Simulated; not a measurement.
# TiAl2O5 (Cmcm): Sn_Ti, q = +1

Wanted: the geometry of Sn_Ti at charge +1 in TiAl2O5 (Cmcm), and the states that it brings. We take a cell of 96 host atoms with 1 Ti taken out and 1 Sn put in.

Main program and level: unnamed code; plane-wave PAW DFT, LDA; relaxation and single points of a defect supercell at fixed charge in a uniform background.

## Step 1: The structure

The cell holds 96 atoms: 11 Ti, 24 Al, 60 O and 1 Sn. Its edges and angles: a = 10.722 Å, b = 9.935 Å, c = 9.542 Å, α = 90.0°, β = 90.0°, γ = 111.1°. It derives from TiAl2O5 (space group Cmcm). Nearest the centre at fractional (0.438, 0.314, 0.250): Sn33 at 0.00 Å, O43 at 1.82 Å, O47 at 1.82 Å, O45 at 1.93 Å, O13 at 1.93 Å, O42 at 2.11 Å, O39 at 2.11 Å, Al37 at 2.95 Å. The cell carries charge +1.

The host's dielectric constants go in as inputs: (4.01, 4.02, 4.40) for the electrons alone, (10.08, 9.29, 21.40) with the ions, computed on the host (DFPT, LDA).

The cell's shortest repeat is 9.5 Å.

The run is spin-polarised, with the moment locked to 1 μB.

## Step 2: Relaxation, LDA

Random displacements of about 0.08 Å break the site symmetry at the start, so that the relaxation can reach a distorted minimum if there is one. Forces are taken at the zone centre alone. The cell holds 1 electron fewer than the neutral one, with a uniform background that keeps it neutral on the whole. The electron count is odd, so at least one spin is unpaired; this run locks the moment at 1 μB.

The input, qp1_M1.relax/input.yaml:

```yaml
crystal:
  lattice:
    - [-10.72172113, 0.0, 0.0]
    - [3.57390704, -9.27001455, 0.0]
    - [0.0, 0.0, 9.54202632]
  atoms:
    - { symbol: Ti, position: [0.10454688, 0.31364065, 0.25] }
    - { symbol: Ti, position: [0.22878645, 0.18635935, 0.75] }
    - { symbol: Al, position: [0.11984993, 0.35954978, 0.94355071] }
    - { symbol: Al, position: [0.21348341, 0.14045022, 0.05644929] }
    - { symbol: Al, position: [0.11984993, 0.35954978, 0.55644929] }
    - { symbol: Al, position: [0.21348341, 0.14045022, 0.44355071] }
    - { symbol: O, position: [0.06245435, 0.18736305, 0.06644794] }
    - { symbol: O, position: [0.27087898, 0.31263695, 0.93355206] }
    - { symbol: O, position: [0.27087898, 0.31263695, 0.56644794] }
    - { symbol: O, position: [0.06245435, 0.18736305, 0.43355206] }
    - { symbol: O, position: [0.15167361, 0.45502082, 0.11767617] }
[... 1 atom line left out ...]
    - { symbol: O, position: [0.24476277, 0.23428832, 0.25] }
[... 1 atom line left out ...]
    - { symbol: O, position: [0.15167361, 0.45502082, 0.38232383] }
[... 11 atom lines left out ...]
    - { symbol: O, position: [0.15167361, 0.95502082, 0.11767617] }
[... 3 atom lines left out ...]
    - { symbol: O, position: [0.15167361, 0.95502082, 0.38232383] }
[... 1 atom line left out ...]
    - { symbol: Sn, position: [0.43788022, 0.31364065, 0.25] }
[... 1 atom line left out ...]
    - { symbol: Al, position: [0.45318326, 0.35954978, 0.94355071] }
    - { symbol: Al, position: [0.54681674, 0.14045022, 0.05644929] }
    - { symbol: Al, position: [0.45318326, 0.35954978, 0.55644929] }
    - { symbol: Al, position: [0.54681674, 0.14045022, 0.44355071] }
    - { symbol: O, position: [0.39578768, 0.18736305, 0.06644794] }
    - { symbol: O, position: [0.60421232, 0.31263695, 0.93355206] }
    - { symbol: O, position: [0.60421232, 0.31263695, 0.56644794] }
    - { symbol: O, position: [0.39578768, 0.18736305, 0.43355206] }
    - { symbol: O, position: [0.48500694, 0.45502082, 0.11767617] }
[... 1 atom line left out ...]
    - { symbol: O, position: [0.57809611, 0.23428832, 0.25] }
[... 1 atom line left out ...]
    - { symbol: O, position: [0.48500694, 0.45502082, 0.38232383] }
    - { symbol: O, position: [0.51499306, 0.04497918, 0.61767617] }
[... 3 atom lines left out ...]
    - { symbol: Al, position: [0.54681674, 0.64045022, 0.05644929] }
[... 1 atom line left out ...]
    - { symbol: Al, position: [0.54681674, 0.64045022, 0.44355071] }
    - { symbol: O, position: [0.39578768, 0.68736305, 0.06644794] }
[... 2 atom lines left out ...]
    - { symbol: O, position: [0.39578768, 0.68736305, 0.43355206] }
    - { symbol: O, position: [0.48500694, 0.95502082, 0.11767617] }
    - { symbol: O, position: [0.51499306, 0.54497918, 0.88232383] }
    - { symbol: O, position: [0.57809611, 0.73428832, 0.25] }
[... 1 atom line left out ...]
    - { symbol: O, position: [0.48500694, 0.95502082, 0.38232383] }
    - { symbol: O, position: [0.51499306, 0.54497918, 0.61767617] }
    - { symbol: Ti, position: [0.77121355, 0.31364065, 0.25] }
[... 1 atom line left out ...]
    - { symbol: Al, position: [0.78651659, 0.35954978, 0.94355071] }
[... 1 atom line left out ...]
    - { symbol: Al, position: [0.78651659, 0.35954978, 0.55644929] }
[... 1 atom line left out ...]
    - { symbol: O, position: [0.72912102, 0.18736305, 0.06644794] }
[... 2 atom lines left out ...]
    - { symbol: O, position: [0.72912102, 0.18736305, 0.43355206] }
    - { symbol: O, position: [0.81834027, 0.45502082, 0.11767617] }
[... 3 atom lines left out ...]
    - { symbol: O, position: [0.81834027, 0.45502082, 0.38232383] }
[... 7 atom lines left out ...]
    - { symbol: O, position: [0.72912102, 0.68736305, 0.06644794] }
[... 2 atom lines left out ...]
    - { symbol: O, position: [0.72912102, 0.68736305, 0.43355206] }
[... 5 atom lines left out ...]
    - { symbol: O, position: [0.84832639, 0.54497918, 0.61767617] }
  host:
    repeats: [3, 2, 1]
    atoms:
      - { symbol: Ti, position: [0.31364065, 0.6272813, 0.25] }
      - { symbol: Ti, position: [0.68635935, 0.3727187, 0.75] }
      # ... 14 more atoms of the perfect host
total_charge: 1
basis:
  ecutwfc: 420
  xc_grid: 2
hamiltonian:
  xc: lda
kpoints:
  mp_grid: { grid: [1, 1, 1] }
magnetization:
  spin_polarized: true
  initial_magnetization: 1
  spin_locking: { lock_magnetization: hard }
scf:
  occupations: { method: fixed }
  max_iter: 60
output:
  forces: true
  charged_corrections:
    epsilon: [4.01, 4.02, 4.4]
    static_epsilon: [10.08, 9.29, 21.4]
    defect_position: [0.438488, 0.315463, 0.25]
relax:
  f_tol: 0.02
  max_steps: 80
  random_displacement: { amplitude: 0.08, seed: 4254 }
checkpoint:
  write: "../qp1_M1.relax.run"
  compress: false
  write_wavefunctions: true
  write_every: 100000
```

Command:

```sh
> dft run input.yaml --threads 4 --pin off --max-ram 6594MiB --backend cpu --events-out ev --progress --plain --runs-dir out
```

Numbers of over 12 decimals in the logs are rounded to 6 here.

The program printed:

```text
[... repeated set-up lines and file paths are left out, and long positions are rounded to six places ...]
Engine: dft, aarch64-unknown-linux-gnu
Pseudopotentials: kind: paw
Pseudopotential: Ti, paw, valence charge 12, recommended cutoff 420 eV (normal), Ti.paw
Pseudopotential: Al, paw, valence charge 3, recommended cutoff 420 eV (normal), Al.paw
Pseudopotential: O, paw, valence charge 6, recommended cutoff 420 eV (normal), O.paw
Pseudopotential: Sn, paw, valence charge 14, recommended cutoff 420 eV (normal), Sn.paw
Functional definition: SPW92
  exchange = slater_x
  correlation = pw_c
Crystal: 96 atoms, lattice volume = 948.387 Å³
Basis set: ecut = 420 eV, 18519 PW (Γ), exchange–correlation on 144×144×128 points (8 copies of the dense FFT grid, shifted against one another)
Bands: 385, of which v1, the nominal top of the filled ones, is band 289 counted from 1 (288 counted from 0)
Symmetry: 1 space group operations
k-points: 1
Non-local potential: Ti, projectors of the file, l = 0: 3, l = 1: 2, l = 2: 3, l = 3: 1
Non-local potential: Al, projectors of the file, l = 0: 2, l = 1: 2, l = 2: 1
Non-local potential: O, projectors of the file, l = 0: 2, l = 1: 2, l = 2: 1
Non-local potential: Sn, projectors of the file, l = 0: 2, l = 1: 2, l = 2: 2, l = 3: 2
PAW form: soft (Blöchl's): semilocal exchange-correlation on the pseudo side does not see the compensation charge
PAW frozen core: Ti, regenerated for the run's functional, and the local potential with it (the file was generated under x = pbe(κ = 0.804, μ = 0.219515), c = pbe(β = 0.066725))
PAW frozen core: Al, regenerated for the run's functional, and the local potential with it (the file was generated under x = pbe(κ = 0.804, μ = 0.219515), c = pbe(β = 0.066725))
PAW frozen core: O, regenerated for the run's functional, and the local potential with it (the file was generated under x = pbe(κ = 0.804, μ = 0.219515), c = pbe(β = 0.066725))
PAW frozen core: Sn, regenerated for the run's functional, and the local potential with it (the file was generated under x = pbe(κ = 0.804, μ = 0.219515), c = pbe(β = 0.066725))
PAW one-centre angular grid: Ti, 590 points (default); XC on 64 Gauss nodes
PAW one-centre angular grid: Al, 110 points (default); XC on 64 Gauss nodes
PAW one-centre angular grid: O, 110 points (default); XC on 64 Gauss nodes
PAW one-centre angular grid: Sn, 590 points (default); XC on 64 Gauss nodes
Initial density: superposition of atomic densities (chi_scale 0.1, normalization cell, long waves kept (reshape's long-wave potential 0.10 eV rms))
Starting moments: Σ|m| = 1 μB on 96 of 96 sites
Initial wavefunctions: pseudopotential atomic-orbital guess
Functional: x = slater, c = lda
SCF iter   1: F=—  HF=-78640.712869 eV  |F-HF|=—  |Δ(HF+E_count)|=         —  Δρ=4.77e-2 (↑4.73e-2 ↓4.77e-2)  dr2=1.19e2  dr2_m=2.53e-1  M=1.000 μB ∫|m|=1.042 μB  β_m=0.30  ethr=3.10e-3  ⟨swp⟩=5.0  Hψ=2384  notcnv=0  defer=182
preconditioner: auto → Resta (q_TF=auto, 2.511 Å⁻¹)  ε∞=5.0  [insulator: Δε(μ)=0.085 eV  Ē_g=13.306 eV  n_scr=248 (ndim 8)  ℏωp=26.7 eV  f_vac=0.000  ε∞_Penn≈5.0]
spin=Collinear: Resta preconditioning applied to the charge; magnetization (m = ρ↑ − ρ↓) channel mixes plain (no charge-response kernel on spin).
SCF iter   2: F=—  HF=-78617.015738 eV  |F-HF|=—  |Δ(HF+E_count)|=    2.37e1  Δρ=2.86e-2 (↑2.86e-2 ↓2.86e-2)  dr2=4.03e1  dr2_m=5.70e-2  M=1.000 μB ∫|m|=1.060 μB  β_m=0.48  ethr=3.10e-3  ⟨swp⟩=2.0  Hψ=1290  notcnv=0  defer=182
SCF iter   3: F=—  HF=-78606.016446 eV  |F-HF|=—  |Δ(HF+E_count)|=    1.10e1  Δρ=2.51e-2 (↑1.57e-2 ↓2.51e-2)  dr2=1.69e1  dr2_m=6.10e-1  M=1.000 μB ∫|m|=1.178 μB  β_m=0.44  ethr=3.10e-3  ⟨swp⟩=3.0  Hψ=1094  notcnv=0  defer=188
SCF iter   4: F=—  HF=-78603.782524 eV  |F-HF|=—  |Δ(HF+E_count)|=    2.23e0  Δρ=9.22e-3 (↑7.78e-3 ↓9.22e-3)  dr2=1.88e0  dr2_m=3.33e-2  M=1.000 μB ∫|m|=1.143 μB  β_m=0.54  ethr=2.93e-3  ⟨swp⟩=2.0  Hψ=907  notcnv=0  defer=184
SCF iter   5: F=—  HF=-78603.463781 eV  |F-HF|=—  |Δ(HF+E_count)|=   3.19e-1  Δρ=4.61e-3 (↑4.58e-3 ↓4.61e-3)  dr2=8.67e-1  dr2_m=7.27e-3  M=1.000 μB ∫|m|=1.152 μB  β_m=0.50  ethr=3.27e-4  ⟨swp⟩=3.0  Hψ=979  notcnv=0  defer=189
SCF iter   6: F=—  HF=-78603.334216 eV  |F-HF|=—  |Δ(HF+E_count)|=   1.30e-1  Δρ=2.07e-3 (↑1.38e-3 ↓2.07e-3)  dr2=1.36e-1  dr2_m=5.76e-3  M=1.000 μB ∫|m|=1.166 μB  β_m=0.64  ethr=1.50e-4  ⟨swp⟩=2.0  Hψ=962  notcnv=0  defer=188
SCF iter   7: F=—  HF=-78603.335151 eV  |F-HF|=—  |Δ(HF+E_count)|=   9.35e-4  Δρ=2.28e-3 (↑7.40e-4 ↓2.28e-3)  dr2=9.66e-2  dr2_m=7.80e-3  M=1.000 μB ∫|m|=1.174 μB  β_m=0.55  ethr=2.36e-5  ⟨swp⟩=3.0  Hψ=961  notcnv=0  defer=189
SCF iter   8: F=—  HF=-78603.329581 eV  |F-HF|=—  |Δ(HF+E_count)|=   5.57e-3  Δρ=7.17e-4 (↑5.34e-4 ↓7.17e-4)  dr2=1.71e-2  dr2_m=4.79e-4  M=1.000 μB ∫|m|=1.175 μB  β_m=0.56  ethr=1.67e-5  ⟨swp⟩=2.0  Hψ=1159  notcnv=0  defer=189
SCF iter   9: F=—  HF=-78603.328635 eV  |F-HF|=—  |Δ(HF+E_count)|=   9.46e-4  Δρ=4.05e-4 (↑2.41e-4 ↓4.05e-4)  dr2=4.45e-3  dr2_m=1.78e-4  M=1.000 μB ∫|m|=1.177 μB  β_m=0.61  ethr=2.96e-6  ⟨swp⟩=2.0  Hψ=963  notcnv=0  defer=189
SCF iter  10: F=—  HF=-78603.329978 eV  |F-HF|=—  |Δ(HF+E_count)|=   1.34e-3  Δρ=2.30e-4 (↑1.30e-4 ↓2.30e-4)  dr2=1.18e-3  dr2_m=4.94e-5  M=1.000 μB ∫|m|=1.178 μB  β_m=0.58  ethr=7.72e-7  ⟨swp⟩=2.0  Hψ=963  notcnv=0  defer=188
SCF iter  11: F=—  HF=-78603.329862 eV  |F-HF|=—  |Δ(HF+E_count)|=   1.16e-4  Δρ=9.59e-5 (↑5.57e-5 ↓9.59e-5)  dr2=1.85e-4  dr2_m=1.19e-5  M=1.000 μB ∫|m|=1.178 μB  β_m=0.58  ethr=2.05e-7  ⟨swp⟩=2.0  Hψ=965  notcnv=0  defer=188
SCF iter  12: F=—  HF=-78603.329851 eV  |F-HF|=—  |Δ(HF+E_count)|=   1.08e-5  Δρ=3.72e-5 (↑2.34e-5 ↓3.72e-5)  dr2=2.56e-5  dr2_m=2.78e-6  M=1.000 μB ∫|m|=1.178 μB  β_m=0.66  ethr=3.21e-8  ⟨swp⟩=2.0  Hψ=959  notcnv=0  defer=186
SCF iter  13: F=—  HF=-78603.329855 eV  |F-HF|=—  |Δ(HF+E_count)|=   3.48e-6  Δρ=1.77e-5 (↑1.33e-5 ↓1.77e-5)  dr2=8.30e-6  dr2_m=3.89e-7  M=1.000 μB ∫|m|=1.178 μB  β_m=0.62  ethr=1.73e-9  ⟨swp⟩=3.5  Hψ=1936  notcnv=0
SCF iter  14: F=—  HF=-78603.329854 eV  |F-HF|=—  |Δ(HF+E_count)|=   4.07e-7  Δρ=9.12e-6 (↑6.39e-6 ↓9.12e-6)  dr2=2.24e-6  dr2_m=9.71e-8  M=1.000 μB ∫|m|=1.178 μB  β_m=0.57  ethr=1.44e-9  ⟨swp⟩=3.0  Hψ=1902  notcnv=0
SCF iter  15: F=-78603.329854 eV  HF=-78603.329854 eV  |F-HF|=8.98e-8  |Δ(HF+E_count)|=   1.74e-7  Δρ=2.66e-6 (↑2.34e-6 ↓2.66e-6)  dr2=2.13e-7  dr2_m=5.88e-9  M=1.000 μB ∫|m|=1.178 μB  ethr=3.88e-10  ⟨swp⟩=2.5  Hψ=1367  notcnv=0
SCF 1 converged in 15 iterations: F = -78603.329854 eV  dr2 = 2.13e-7
  greatest PAW one-centre occupation: 0.999 electrons in one spin orbital (limit 2), on the Ti atom at site 1 (counted from 0), in its partial waves of l = 0
relax step   1: F+E_penalty+E_count = -78603.32985390 eV  Δ(F+E_penalty+E_count) = +0.000e0 eV  max|allowed force component| = 5.588e0 eV/Å  Δτ_max = 0.0000 Å  (15 SCF iters, dr2 threshold 1.00e-5 eV, accepted)
[... the SCF cycles and remarks between the steps are left out from here to the last step ...]
relax step   2: F+E_penalty+E_count = -78608.02184854 eV  Δ(F+E_penalty+E_count) = -4.692e0 eV  max|allowed force component| = 1.634e0 eV/Å  Δτ_max = 0.1244 Å  (9 SCF iters, dr2 threshold 1.00e-4 eV, accepted)
relax step   3: F+E_penalty+E_count = -78610.08157352 eV  Δ(F+E_penalty+E_count) = -2.060e0 eV  max|allowed force component| = 3.812e-1 eV/Å  Δτ_max = 0.0811 Å  (9 SCF iters, dr2 threshold 1.00e-4 eV, accepted)
relax step   4: F+E_penalty+E_count = -78610.16929538 eV  Δ(F+E_penalty+E_count) = -8.772e-2 eV  max|allowed force component| = 5.367e-2 eV/Å  Δτ_max = 0.0341 Å  (8 SCF iters, dr2 threshold 9.08e-6 eV, accepted)
SCF iter   1: F=—  HF=-78610.171087 eV  |F-HF|=—  |Δ(HF+E_count)|=         —  Δρ=3.10e-4 (↑2.95e-4 ↓3.10e-4)  dr2=3.05e-3  dr2_m=2.24e-5  M=1.000 μB ∫|m|=1.187 μB  β_m=0.30  ethr=6.19e-6  ⟨swp⟩=4.0  Hψ=1417  notcnv=0  defer=189
SCF iter   2: F=—  HF=-78610.170584 eV  |F-HF|=—  |Δ(HF+E_count)|=   5.03e-4  Δρ=2.04e-4 (↑2.03e-4 ↓2.04e-4)  dr2=1.32e-3  dr2_m=6.12e-6  M=1.000 μB ∫|m|=1.187 μB  β_m=0.54  ethr=5.29e-7  ⟨swp⟩=1.0  Hψ=786  notcnv=0  defer=186
SCF iter   3: F=—  HF=-78610.170218 eV  |F-HF|=—  |Δ(HF+E_count)|=   3.66e-4  Δρ=1.34e-4 (↑8.30e-5 ↓1.34e-4)  dr2=4.62e-4  dr2_m=1.48e-5  M=1.000 μB ∫|m|=1.187 μB  β_m=0.49  ethr=2.30e-7  ⟨swp⟩=2.0  Hψ=1079  notcnv=0  defer=180
SCF iter   4: F=—  HF=-78610.170163 eV  |F-HF|=—  |Δ(HF+E_count)|=   5.52e-5  Δρ=4.56e-5 (↑2.96e-5 ↓4.56e-5)  dr2=4.99e-5  dr2_m=1.55e-6  M=1.000 μB ∫|m|=1.187 μB  β_m=0.49  ethr=8.01e-8  ⟨swp⟩=2.0  Hψ=937  notcnv=0  defer=180
SCF iter   5: F=—  HF=-78610.171758 eV  |F-HF|=—  |Δ(HF+E_count)|=   1.60e-3  Δρ=1.71e-5 (↑1.54e-5 ↓1.71e-5)  dr2=9.64e-6  dr2_m=1.47e-7  M=1.000 μB ∫|m|=1.187 μB  β_m=0.56  ethr=8.65e-9  ⟨swp⟩=2.0  Hψ=985  notcnv=0  defer=180
SCF iter   6: F=—  HF=-78610.171757 eV  |F-HF|=—  |Δ(HF+E_count)|=   1.32e-6  Δρ=8.36e-6 (↑6.78e-6 ↓8.36e-6)  dr2=2.15e-6  dr2_m=2.56e-8  M=1.000 μB ∫|m|=1.187 μB  β_m=0.55  ethr=1.67e-9  ⟨swp⟩=2.0  Hψ=1079  notcnv=0  defer=180
SCF iter   7: F=—  HF=-78610.171756 eV  |F-HF|=—  |Δ(HF+E_count)|=   2.86e-7  Δρ=2.77e-6 (↑2.65e-6 ↓2.77e-6)  dr2=2.90e-7  dr2_m=2.51e-9  M=1.000 μB ∫|m|=1.187 μB  β_m=0.62  ethr=3.73e-10  ⟨swp⟩=2.0  Hψ=1075  notcnv=0  defer=180
SCF iter   8: F=—  HF=-78610.171756 eV  |F-HF|=—  |Δ(HF+E_count)|=   9.66e-9  Δρ=1.79e-6 (↑1.40e-6 ↓1.79e-6)  dr2=1.02e-7  dr2_m=1.59e-9  M=1.000 μB ∫|m|=1.187 μB  β_m=0.62  ethr=1.73e-11  ⟨swp⟩=3.0  Hψ=1918  notcnv=0
SCF iter   9: F=-78610.171756 eV  HF=-78610.171756 eV  |F-HF|=1.49e-8  |Δ(HF+E_count)|=   1.76e-9  Δρ=8.50e-7 (↑6.65e-7 ↓8.50e-7)  dr2=2.45e-8  dr2_m=2.54e-10  M=1.000 μB ∫|m|=1.187 μB  ethr=1.73e-11  ⟨swp⟩=3.0  Hψ=1732  notcnv=0
SCF 5 converged in 9 iterations: F = -78610.171756 eV  dr2 = 2.45e-8
relax step   5: F+E_penalty+E_count = -78610.17175627 eV  Δ(F+E_penalty+E_count) = -2.461e-3 eV  max|allowed force component| = 1.616e-2 eV/Å  Δτ_max = 0.0094 Å  (9 SCF iters, accepted)
NSCF: frozen V_eff on 1 k-points
the band table was solved once a step of the walk had ended and its energy, with any forces and stress, was formed, with the checks that follow a solve (3591 applications of the Hamiltonian). They found nothing against the state; [...]
SCF converged after 9 iterations
Stability checked in part: among states of this total moment the steps that led to this state did not find it unstable. No probe was made; neither looks for a lower state of another moment (fixed_total_moment; see scf.lower_state_search)
Magnetization: 1.0000 μB (289.0000 up, 288.0000 down)
Absolute magnetization: 1.1883 μB (∫|ρ↑−ρ↓|, with the PAW one-centre terms)
Spin contamination: 0.0004 ħ² per cell (⟨S²⟩ above its minimum at these occupations)
Per-site moments (μB) at R_I (Å): [(-0.00282514, 0.750842), (-0.00216143, 0.752059), (-4.561126975460749e-5, 0.748669), [... 93 left out ...]
Free energy (F): -78610.171756 eV
Harris-Foulkes:  -78610.171756 eV  (|F-HF|=1.49e-8)
Internal energy: -78610.171756 eV  (E = F + TS)
E sigma→0 (E₀):  -78610.171756 eV
Fermi energy:    6.968632 (↑ 6.968632, ↓ 6.835222) eV
--- Per-component energies (eV) ---
  E_band       = -2566.850886
  E_kinetic    = 14463.797008
  E_local      = -36359.975409  (includes V_loc(G=0)·N_el)
  E_nonlocal   = 3282.045232
  E_hartree    = 14219.878832
  E_xc         = -6809.633207
  E_vxc        = -7830.967839  (∫ρ·V_xc dr)
  E_paw        = -34469.344779  (= ΣΔE_a)
  E_vpaw       = -4561.660209  (= ΣTr[D̂ρ^β])
  E_aug_tail   = 0.153122  (compensation charges beyond the density's cutoff)
  E_ewald      = -32948.255394
  E_core_change = 11.162838  (= ΣΔE_core)
  E_smearing   = -0.000000  (= −TS)
  E_closure    = 0.000000  (closes the sum)
  E_deformation_potential = 17.578150  (in the stress; not in F)
  Σ components = -78610.171756   (vs F -78610.171756, Δ=0.00e0)
--- Forces (eV/Å), atoms counted from 1 ---
  atom   1  Ti    -0.00366431    -0.00136081     0.00214347
  atom   2  Ti    -0.00333971    -0.00426271    -0.00394367
  [... 10 atoms left out ...]
  atom  13  O      0.00755767    -0.00628321    -0.00112643
  [... 19 atoms left out ...]
  atom  33  Sn    -0.00128398     0.01396238     0.00181640
  [... 1 atom left out ...]
  atom  35  Al    -0.00222575     0.00713402     0.00977847
  atom  36  Al     0.00906270    -0.00077974     0.01509631
  atom  37  Al     0.00196171     0.00867836    -0.01003890
  [... 1 atom left out ...]
  atom  39  O      0.00306692    -0.00161929    -0.00538383
  [... 2 atoms left out ...]
  atom  42  O     -0.00293120    -0.00211725     0.00551973
  atom  43  O     -0.00355606    -0.00790978    -0.00591150
  [... 1 atom left out ...]
  atom  45  O     -0.01377082    -0.00936164    -0.00066526
  [... 1 atom left out ...]
  atom  47  O      0.00083096    -0.00873211     0.00332973
  [... 49 atoms left out ...]
  max |Σ_I F_I| component: 3.87e-5 eV/Å
--- Charged-cell corrections in eV (Makov–Payne, q = +1.000 e, ε = [10.080, 9.290, 21.400]) ---
  F (periodic)     = -78610.171756  (uncorrected; the corrections below are reported, never added to it)
  E_corr1          = +0.154795  (monopole, q²α_M/2ε̄L, of the cell on which ε is isotropic)
  F Makov-Payne    = -78610.016961  (F + E_corr1; no measured alignment; for a localised charge, not one spread in a band: unchecked)
  no potential alignment in this run, which stands beside a crystal: run the host's input off dft write-host-input, and read the two finished runs by dft place-levels (neither reads a slab, a wire or a sheet, whose cell leaves a vacuum)
--- Band table (eV) ---
  k-point 0 ↑: bands = ["-48.5619", "-48.5591", "-48.5463", "-48.5377", [... 377 left out ...] "18.1065", "18.2793", "18.2997", "18.3467"]
  k-point 0 ↓: bands = ["-48.5649", "-48.5622", "-48.5503", "-48.5419", [... 377 left out ...] "18.1138", "18.2864", "18.3065", "18.3533"]
--- Relaxed structure (5 steps of the walk, 5 accepted, 0 SCFs on fresh bases) ---
  F+E_penalty+E_count = -78610.17175627 eV   max|allowed force component| = 1.616e-2 eV/Å
  atoms:
    - { symbol: Ti, position: [0.103235, 0.313050, 0.249521] }
    - { symbol: Ti, position: [0.229209, 0.185675, 0.749538] }
    [... 10 atoms left out ...]
    - { symbol: O, position: [0.235591, 0.226166, 0.249550] }
    [... 19 atoms left out ...]
    - { symbol: Sn, position: [0.438127, 0.311900, 0.249546] }
    [... 1 atom left out ...]
    - { symbol: Al, position: [0.454995, 0.362527, 0.937458] }
    - { symbol: Al, position: [0.549550, 0.138996, 0.055173] }
    - { symbol: Al, position: [0.455052, 0.362535, 0.561633] }
    [... 1 atom left out ...]
    - { symbol: O, position: [0.395394, 0.183370, 0.066783] }
    [... 2 atoms left out ...]
    - { symbol: O, position: [0.395371, 0.183352, 0.432293] }
    - { symbol: O, position: [0.487191, 0.459058, 0.105622] }
    [... 1 atom left out ...]
    - { symbol: O, position: [0.584380, 0.227478, 0.249561] }
    [... 1 atom left out ...]
    - { symbol: O, position: [0.487417, 0.459055, 0.393487] }
    [... 49 atoms left out ...]
```

Elapsed: 2.1 min, on 4 threads of Arm Neoverse V1, shared host; peak memory 2.3 GiB; 8.2 min of CPU time.

[end of part 1 of 3]

[Logs are printed without paths, hosts, clocks, repeated set-up lines and the standing remarks that a program may print on its own settings, such as how far it seeks lower states.]

[Hosts, paths, dates, database ids (printed as entryN), source tags and the programs' standing remarks are cut or masked in the printed files.]

[A defect's name tells the site on which it was built; relaxed atoms can leave that site.]

[For some hosts the program warned that the k-mesh of the response run may be too coarse for force constants and the static dielectric constant; such warnings are not shown here.]
